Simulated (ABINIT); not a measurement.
# Mg2Si (Fm-3m): G0W0 with ABINIT, start to end, part 2 of 3

Wanted: ground state, empty states, screening and self-energy for Mg2Si (Fm-3m).

ABINIT 10.8.3; LDA and many-body steps on it, plane waves. Known limits of the many-body steps: not at the basis limit; mesh may overstate the screening; coarse k mesh.

So far. Step 2 (Ground state): The gap is indirect, with the least direct gap 1.56 eV higher.

## Step 3: Bands along the symmetry lines

Level of this step: DFT, LDA, plane waves, norm-conserving pseudopotentials (ABINIT).

The cheap functional maps the bands first; the places of the edges decide which points the dearer methods must see.

Input file run.abi:

```
acell 3*1.0 Angstrom
rprim 
  -0.000000000000 3.175000000000 3.175000000000
  3.175000000000 -0.000000000000 3.175000000000
  3.175000000000 3.175000000000 -0.000000000000
ntypat 2
znucl 12 14
natom 3
typat 1 1 2
xred 
  0.250000000000 0.250000000000 0.250000000000
  0.750000000000 0.750000000000 0.750000000000
  0.000000000000 0.000000000000 0.000000000000
pp_dirpath "pseudos"
pseudos "Mg.upf, Si.upf"
ecut 38
iscf -2
irdden 1
kptopt 0
nkpt 50
kpt 
  0.00000000 0.00000000 0.00000000
  0.06250000 0.00000000 0.06250000
  0.12500000 0.00000000 0.12500000
  0.18750000 0.00000000 0.18750000
  0.25000000 0.00000000 0.25000000
  0.31250000 0.00000000 0.31250000
  0.37500000 0.00000000 0.37500000
  0.43750000 0.00000000 0.43750000
  0.50000000 0.00000000 0.50000000
  0.51562500 0.03125000 0.51562500
  0.53125000 0.06250000 0.53125000
  0.54687500 0.09375000 0.54687500
  0.56250000 0.12500000 0.56250000
  0.57812500 0.15625000 0.57812500
  0.59375000 0.18750000 0.59375000
  0.60937500 0.21875000 0.60937500
  0.62500000 0.25000000 0.62500000
  0.37500000 0.37500000 0.75000000
  0.32812500 0.32812500 0.65625000
  0.28125000 0.28125000 0.56250000
  0.23437500 0.23437500 0.46875000
  0.18750000 0.18750000 0.37500000
  0.14062500 0.14062500 0.28125000
  0.09375000 0.09375000 0.18750000
  0.04687500 0.04687500 0.09375000
  0.00000000 0.00000000 0.00000000
  0.06250000 0.06250000 0.06250000
  0.12500000 0.12500000 0.12500000
  0.18750000 0.18750000 0.18750000
  0.25000000 0.25000000 0.25000000
  0.31250000 0.31250000 0.31250000
  0.37500000 0.37500000 0.37500000
  0.43750000 0.43750000 0.43750000
  0.50000000 0.50000000 0.50000000
  0.50000000 0.46875000 0.53125000
  0.50000000 0.43750000 0.56250000
  0.50000000 0.40625000 0.59375000
  0.50000000 0.37500000 0.62500000
  0.50000000 0.34375000 0.65625000
  0.50000000 0.31250000 0.68750000
  0.50000000 0.28125000 0.71875000
  0.50000000 0.25000000 0.75000000
  0.50000000 0.21875000 0.71875000
  0.50000000 0.18750000 0.68750000
  0.50000000 0.15625000 0.65625000
  0.50000000 0.12500000 0.62500000
  0.50000000 0.09375000 0.59375000
  0.50000000 0.06250000 0.56250000
  0.50000000 0.03125000 0.53125000
  0.50000000 0.00000000 0.50000000
istwfk *1
nband 22
nbdbuf 5
tolwfr 1e-07
nstep 50
prtwf 0
prtvol 0
indata_prefix "in"
outdata_prefix "out"
tmpdata_prefix "tmp"
```

Run with:

```bash
> OMP_NUM_THREADS=1 mpirun -n 4 abinit run.abi > log
```

Numbers of over 12 decimals in the logs are rounded to 6 here.

The program printed:

```text
.Version 10.8.3 of ABINIT. v10.8.2 released Aug 2026.

 Symmetries : space group Fm -3 m (#225); Bravais cF (face-center cubic)
[... echo of the input left out ...]
== DATASET  1 ==================================================================
-   mpi_nproc: 4, omp_nthreads: 1 (-1 if OMP is not activated)

--- !DatasetInfo
iteration_state: {dtset: 1, }
dimensions: {natom: 3, nkpt: 50, mband: 22, nsppol: 1, nspinor: 1, nspden: 1, mpw: 4909, }
cutoff_energies: {ecut:  38.0, pawecutdg:  -1.0, }
electrons: {nelect:   2.40000000E+01, charge:   0.00000000E+00, occopt:   1.00000000E+00, tsmear:   1.00000000E-02, }

 Real(R)+Recip(G) space primitive vectors, cartesian coordinates (Bohr,Bohr^-1):
 R(1)=  0.0000000  5.9998804  5.9998804  G(1)= -0.0833350  0.0833350  0.0833350
 R(2)=  5.9998804  0.0000000  5.9998804  G(2)=  0.0833350 -0.0833350  0.0833350
 R(3)=  5.9998804  5.9998804  0.0000000  G(3)=  0.0833350  0.0833350 -0.0833350
 Unit cell volume ucvol=  4.3197418E+02 bohr^3
 Angles (23,13,12)=  6.00000000E+01  6.00000000E+01  6.00000000E+01 degrees

 getcut: wavevector=  0.0000  0.0000  0.0000  ngfft=  48  48  48
         ecut(hartree)=     38.000   => boxcut(ratio)=   2.03858

--- Pseudopotential description ------------------------------------------------
- Mg Generated using ONCVPSP code by D. R. Hamann
- 12.00000  10.00000  180309                  znucl, zion, pspdat
12 -1012 1 -1 1510                            pspcod,pspxc,lmax,lloc,mmax
     nproj     2     2     0
  pspatm : epsatm=    9.23542517
         --- l  ekb(1:nproj) -->
             0    2.239033   -0.828749
             1   -6.545315   -2.523783
 pspatm: atomic psp has been read  and splines computed

- Si Generated using ONCVPSP code by D. R. Hamann
- 14.00000   4.00000  180309                  znucl, zion, pspdat
12 -1012 2 -1 1510                            pspcod,pspxc,lmax,lloc,mmax
     nproj     2     2     2
  pspatm : epsatm=    6.67003958
         --- l  ekb(1:nproj) -->
             0    5.565958    0.856966
[...]
pspatm: atomic psp has been read  and splines computed

--------------------------------------------------------------------------------

================================================================================
 prteigrs : about to open file out_EIG
 Non-SCF case, kpt    1 (  0.00000  0.00000  0.00000), residuals and eigenvalues=
  1.62E-08  2.45E-08  9.05E-09  5.14E-08  6.78E-08  8.82E-09  1.60E-08  4.36E-08
  1.79E-08  2.72E-08  3.60E-08  2.10E-08  2.14E-08  2.74E-08  2.28E-08  7.93E-08
  1.29E-08  1.89E-08  3.48E-08  2.01E-08  7.60E-08  1.85E-07
 -2.6173E+00 -2.6171E+00 -1.4205E+00 -1.4205E+00 -1.4205E+00 -1.4199E+00
 -1.4199E+00 -1.4199E+00 -1.8449E-01  1.5124E-01  1.5124E-01  1.5124E-01
[...]
3.7926E-01  4.1596E-01  4.1596E-01  4.1596E-01
 Non-SCF case, kpt    2 (  0.06250  0.00000  0.06250), residuals and eigenvalues=
[...]
3.8856E-01  4.1926E-01  4.1926E-01  4.3589E-01
 Non-SCF case, kpt    3 (  0.12500  0.00000  0.12500), residuals and eigenvalues=
[...]
4.1275E-01  4.2928E-01  4.2928E-01  4.6396E-01
[...]
Non-SCF case, kpt   49 (  0.50000  0.03125  0.53125), residuals and eigenvalues=
[...]
Non-SCF case, kpt   50 (  0.50000  0.00000  0.50000), residuals and eigenvalues=
[...]
--- !ResultsGS
iteration_state: {dtset: 1, }
comment   : Summary of ground state results
lattice_vectors:
- [ -0.0000000,   5.9998804,   5.9998804, ]
- [  5.9998804,  -0.0000000,   5.9998804, ]
- [  5.9998804,   5.9998804,  -0.0000000, ]
lattice_lengths: [   8.48511,    8.48511,    8.48511, ]
lattice_angles: [ 60.000,  60.000,  60.000, ] # degrees, (23, 13, 12)
lattice_volume:   4.3197418E+02
convergence: {deltae:  0.000E+00, res2:  0.000E+00, residm:  9.902E-08, diffor:  0.000E+00, }
etotal    :  -1.22838679E+02
entropy   :   0.00000000E+00
fermie    :   1.51242245E-01
cartesian_stress_tensor: null
pressure_GPa: null
xred      :
- [  2.5000E-01,   2.5000E-01,   2.5000E-01, Mg]
- [  7.5000E-01,   7.5000E-01,   7.5000E-01, Mg]
- [  0.0000E+00,   0.0000E+00,   0.0000E+00, Si]
cartesian_forces: null
force_length_stats: {min: null, max: null, mean: null, }

 Integrated electronic density in atomic spheres:
 ------------------------------------------------
 Atom  Sphere_radius  Integrated_density
[...]
================================================================================

 ----iterations are completed or convergence reached----

 Mean square residual over all n,k,spin=   36.498E-09; max=  99.023E-09
 reduced coordinates (array xred) for    3 atoms
[...]
0.750000000000      0.750000000000      0.750000000000
       0.000000000000      0.000000000000      0.000000000000

 cartesian coordinates (angstrom) at end:
[...]
2      4.762500     4.762500     4.762500
    3      0.000000     0.000000     0.000000
 length scales=  1.889726125908  1.889726125908  1.889726125908 bohr
              =  1.000000000000  1.000000000000  1.000000000000 angstroms
 prteigrs : about to open file out_EIG
 Eigenvalues (hartree) for nkpt=  50  k points:
 kpt#   1, nband= 22, wtk=  1.00000, kpt=  0.0000  0.0000  0.0000 (reduced coord)
[...]
kpt#   2, nband= 22, wtk=  1.00000, kpt=  0.0625  0.0000  0.0625 (reduced coord)
[...]
kpt#   3, nband= 22, wtk=  1.00000, kpt=  0.1250  0.0000  0.1250 (reduced coord)
[...]
kpt#  49, nband= 22, wtk=  1.00000, kpt=  0.5000  0.0313  0.5313 (reduced coord)
[...]
0.44036    0.45785    0.47477    0.49824    0.50421    0.54889
 kpt#  50, nband= 22, wtk=  1.00000, kpt=  0.5000  0.0000  0.5000 (reduced coord)
  -2.61721   -2.61717   -1.42059   -1.42051   -1.42051   -1.41984   -1.41984   -1.41978
  -0.11118   -0.01332    0.07934    0.07934    0.15705    0.16223    0.43883    0.43883
   0.45776    0.45776    0.46877    0.48696    0.49878    0.54475

== END DATASET(S) ==============================================================
================================================================================

 -outvars: echo values of variables after computation  --------
            nband          22
             nkpt          50
          spgroup         225
 [... the other variables as echoed above ...]

 Calculation completed.
```

The job ended after 16 s (4 MPI ranks of Arm Neoverse V1, shared host; peak memory 0.35 GiB; 65 s of CPU time).

This step gave:

* gap: 0.1581 eV
* k of the valence top: 0, 0, 0
* k of the conduction bottom: 0.5, 0, 0.5
* least direct gap: 1.714 eV

The gap is 0.158 eV, as in the run before at this level.

Electronic bands along the path, in eV, zero at the top of the highest filled band:

```
    point  band 9  band 10  band 11  band 12  band 13  band 14  band 15  band 16
        Γ   -9.14     0.00     0.00     0.00     1.71     2.50     2.50     2.50
  halfway   -8.41    -2.46    -1.26    -1.26     1.12     1.74     4.73     4.73
        X   -7.14    -4.48    -1.96    -1.96     0.16     0.30     7.83     7.83
  halfway   -7.13    -4.37    -2.62    -1.87     0.32     1.19     6.99     7.18
        U   -7.16    -4.05    -3.47    -1.64     0.62     2.92     5.82     5.97
jump to K   -7.16    -4.05    -3.47    -1.64     0.62     2.92     5.82     5.97
  halfway   -8.34    -2.93    -1.99    -0.39     2.28     3.29     3.40     3.72
        Γ   -9.14     0.00     0.00     0.00     1.71     2.50     2.50     2.50
  halfway   -8.59    -2.82    -0.44    -0.44     1.53     2.97     2.97     4.72
        L   -7.70    -4.79    -0.71    -0.71     1.12     2.51     2.51     4.91
  halfway   -7.44    -4.41    -2.52    -1.48     2.11     2.31     4.45     5.00
        W   -7.09    -3.64    -3.64    -2.67     2.65     3.48     3.48     3.83
  halfway   -7.12    -4.26    -2.69    -2.38     1.13     1.41     5.80     5.93
        X   -7.14    -4.48    -1.96    -1.96     0.16     0.30     7.83     7.83
```

The electronic bands as a text plot (rows in eV, shown from -8.0 to 3.9 only):

```
    3.7 |                     +++++++                +   ++
    3.2 |  ++             +     +++      ++++       +    + +
    2.7 |+++++           +       ++++++++++  +++++++   +++++
    2.2 | +++                   ++++++  +++         +++++   +
    1.7 |+   +++        +     ++      ++   ++       +
    1.2 |     ++++     +   +++               +++++++         ++
    0.7 |       +++   +  ++                                   ++
    0.2 |*         ++++++          ******                       +
   -0.3 | ***                   ***  *  *******
   -0.8 |  ***              ****   **          ******
   -1.3 |     **           *     ****    **         ***
   -1.8 |    *  ***********     *          *         * *        *
   -2.3 |     **      *          **                   * **   ***
   -2.8 |              **     ***           *          *  ****
   -3.3 |       **       ** ****                        *  **
   -3.8 |         *        ***               **         *****
   -4.3 |          ********                    *      **     ****
   -4.8 |                                       ******
   -5.3 |
   -5.8 |
   -6.3 |
   -6.8 |
   -7.3 |          *********                          ***********
   -7.8 |         *         ****                ******
         Γ           X  U|K            Γ         L        W     X
```

## Step 4: Empty states on the mesh, 4×4×4 mesh, 240 bands

The sums over transitions need many empty states on a uniform mesh; this step solves for them.

Input file run.abi:

```
acell 3*1.0 Angstrom
rprim 
  -0.000000000000 3.175000000000 3.175000000000
  3.175000000000 -0.000000000000 3.175000000000
  3.175000000000 3.175000000000 -0.000000000000
ntypat 2
znucl 12 14
natom 3
typat 1 1 2
xred 
  0.250000000000 0.250000000000 0.250000000000
  0.750000000000 0.750000000000 0.750000000000
  0.000000000000 0.000000000000 0.000000000000
pp_dirpath "pseudos"
pseudos "Mg.upf, Si.upf"
ecut 38
ngkpt 4 4 4
nshiftk 1
shiftk 0 0 0
kptopt 1
chksymbreak 0
irdden 1
istwfk *1
nband 240
prtvol 0
optdriver 6
gwr_task "HDIAGO"
paral_kgb 0
occopt 1
indata_prefix "in"
outdata_prefix "out"
tmpdata_prefix "tmp"
```

The program printed:

```text
[banner, memory and clock lines left out]
.Version 10.8.3 of ABINIT. v10.8.2 released Aug 2026.

 Symmetries : space group Fm -3 m (#225); Bravais cF (face-center cubic)
[... echo of the input left out ...]
== DATASET  1 ==================================================================
-   mpi_nproc: 4, omp_nthreads: 1 (-1 if OMP is not activated)

--- !DatasetInfo
iteration_state: {dtset: 1, }
dimensions: {natom: 3, nkpt: 8, mband: 240, nsppol: 1, nspinor: 1, nspden: 1, mpw: 4909, }
cutoff_energies: {ecut:  38.0, pawecutdg:  -1.0, }
electrons: {nelect:   2.40000000E+01, charge:   0.00000000E+00, occopt:   1.00000000E+00, tsmear:   1.00000000E-02, }

.Using double precision arithmetic; gwpc =  8

- Reading GS density from: in_DEN

--- Pseudopotential description ------------------------------------------------
- Mg Generated using ONCVPSP code by D. R. Hamann
- 12.00000  10.00000  180309                  znucl, zion, pspdat
12 -1012 1 -1 1510                            pspcod,pspxc,lmax,lloc,mmax
     nproj     2     2     0
  pspatm : epsatm=    9.23542517
         --- l  ekb(1:nproj) -->
             0    2.239033   -0.828749
             1   -6.545315   -2.523783
 pspatm: atomic psp has been read  and splines computed

- Si Generated using ONCVPSP code by D. R. Hamann
- 14.00000   4.00000  180309                  znucl, zion, pspdat
12 -1012 2 -1 1510                            pspcod,pspxc,lmax,lloc,mmax
     nproj     2     2     2
  pspatm : epsatm=    6.67003958
         --- l  ekb(1:nproj) -->
             0    5.565958    0.856966
             1    2.726111    0.629828
             2   -2.124804   -0.444604
 pspatm: atomic psp has been read  and splines computed

   6.03381358E+02                                ecore*ucvol(ha*bohr**3)

 Total charge density [el/Bohr^3]
)     Maximum=    3.3706E+00  at reduced coord.    0.7292    0.7708    0.7917
)     Minimum=    1.2925E-03  at reduced coord.    0.0000    0.0000    0.0000
   Integrated=    2.4000E+01

 === KS gaps after direct diagonalization ===
 Indirect band gap semiconductor
 Fundamental gap:     0.158 (eV)
   VBM:     4.116 (eV) at k: [ 0.0000E+00,  0.0000E+00,  0.0000E+00]
   CBM:     4.274 (eV) at k: [ 5.0000E-01,  5.0000E-01,  0.0000E+00]
 Direct gap:         1.713 (eV) at k: [ 0.0000E+00,  0.0000E+00,  0.0000E+00]

== END DATASET(S) ==============================================================

 -outvars: echo values of variables after computation  --------
           etotal      0.0000000000E+00
            nband         240
             nkpt           8
          spgroup         225
 [... the other variables as echoed above ...]

 Calculation completed.
```

Run time: 2.4 min. Hardware: 4 MPI ranks; peak memory 5.3 GiB.

Numbers from this step:

| Item | Value |
| --- | --- |
| gap | 0.1581 eV |
| k of the valence top | 0, 0, 0 |
| k of the conduction bottom | 0.5, 0.5, 0 |
| least direct gap | 1.713 eV |
| k points computed | 8 |
| lowest point of the top converged band, above the valence top | 120.8073 eV |

On this mesh the gap is 0.158 eV.

## Step 5: Screening, 4×4×4 mesh, 232 bands, screening to 179.6 eV

The RPA dielectric matrix is built and inverted for each q.

This step: RPA screening on LDA, plane waves, norm-conserving pseudopotentials.

Changes to run.abi since step 4:

```diff
@@ -21,10 +21,11 @@
 chksymbreak 0
-irdden 1
 istwfk *1
-nband 240
-prtvol 0
-optdriver 6
-gwr_task "HDIAGO"
-paral_kgb 0
 occopt 1
+irdwfk 1
+optdriver 3
+nband 232
+ecuteps 6.6
+inclvkb 2
+awtr 1
+symchi 1
 indata_prefix "in"
```

The program printed:

```text
.Version 10.8.3 of ABINIT. v10.8.2 released Aug 2026.

 Symmetries : space group Fm -3 m (#225); Bravais cF (face-center cubic)
[... echo of the input left out ...]
== DATASET  1 ==================================================================
-   mpi_nproc: 4, omp_nthreads: 1 (-1 if OMP is not activated)

--- !DatasetInfo
iteration_state: {dtset: 1, }
dimensions: {natom: 3, nkpt: 8, mband: 232, nsppol: 1, nspinor: 1, nspden: 1, mpw: 4909, }
cutoff_energies: {ecut:  38.0, pawecutdg:  -1.0, }
electrons: {nelect:   2.40000000E+01, charge:   0.00000000E+00, occopt:   1.00000000E+00, tsmear:   1.00000000E-02, }

 SCREENING: Calculation of the susceptibility and dielectric matrices

 Based on a program developped by R.W. Godby, V. Olevano, G. Onida, and L. Reining.
 Incorporated in ABINIT by V. Olevano, G.-M. Rignanese, and M. Torrent.
.Using double precision arithmetic ; gwpc =  8

[... cell and pseudopotentials left out ...]
--------------------------------------------------------------------------------

 ==== K-mesh for the wavefunctions ====
 Number of points in the irreducible wedge :     8
[... list of points left out ...]
 Together with 48 symmetry operations and time-reversal symmetry
 yields    64 points in the full Brillouin Zone.

 ==== Q-mesh for the screening function ====
 Number of points in the irreducible wedge :     8
[... list of points left out ...]
 Together with 48 symmetry operations and time-reversal symmetry
 yields    64 points in the full Brillouin Zone.

 setmesh: FFT mesh size selected  =    36x   36x   36
          total number of points  =        46656

 vcoul_init : cutoff-mode = AUXILIARY_FUNCTION
 q-points for optical limit:   1
     1)      0.000010    0.000020    0.000030

- screening: taking advantage of time-reversal symmetry
- Maximum band index for partially occupied states nbvw = 12
- Remaining bands to be divided among processors   nbcw = 220
- Number of bands treated by each node ~55

 Number of electrons calculated from density =   24.0000; Expected =   24.0000
 average of density, n =  0.055559
 r_s =    1.6257
 omega_plasma =   22.7370 [eV]

 calculating chi0 at frequencies [eV] :
  1    0.000000E+00    0.000000E+00
  2    0.000000E+00    2.273696E+01

--------------------------------------------------------------------------------
  q-point number  1        q = ( 0.000000, 0.000000, 0.000000) [r.l.u.]
--------------------------------------------------------------------------------
[... chi0 elements left out ...]
 For q-point:  0.000010 0.000020 0.000030
  dielectric constant =  30.8891
  dielectric constant without local fields =  35.1115

  Average fulfillment of the sum rule on Im[epsilon] for q-point    1 :     72.40  [%]
[... wings left out ...]
  q-point number  2        q = ( 0.250000, 0.000000, 0.000000) [r.l.u.]
--------------------------------------------------------------------------------
[... chi0 elements left out ...]
  Average fulfillment of the sum rule on Im[epsilon] for q-point    2 :     77.82  [%]

 [... 6 further q-points ...]
```

It took 2.1 min on 4 MPI ranks; peak memory 2.2 GiB.

Numbers from this step:

- ε∞ with local fields, on this mesh, along the program's q direction: 30.89
- the same without local fields: 35.11
- plasma frequency: 22.74 eV
- plane waves in the screening matrix: 339

Local fields lower ε∞ by 12 %.

[end of part 2 of 3]

[Paths, hosts, dates, memory and timing lines, banners, echoed tables and standing remarks are left out of the program output.]

[Logs are printed without paths, hosts, clocks, repeated set-up lines and the standing remarks that a program may print on its own settings, such as how far it seeks lower states.]

[Runs of the session that timed out or met a known fault of the program may be left out.]

[Hosts, paths, dates, database ids (printed as entryN), source tags and the programs' standing remarks are cut or masked in the printed files.]

[G0W0 gaps are taken among the corrected bands and points alone; a level outside them can change the order at an edge.]

[Where the unnamed code stands beside ABINIT at settings called matched, ABINIT's density can come from a denser mesh and the files from another edition; pairs whose starting gaps differed by over 0.03 eV were left out, so agreement reads better than it is.]
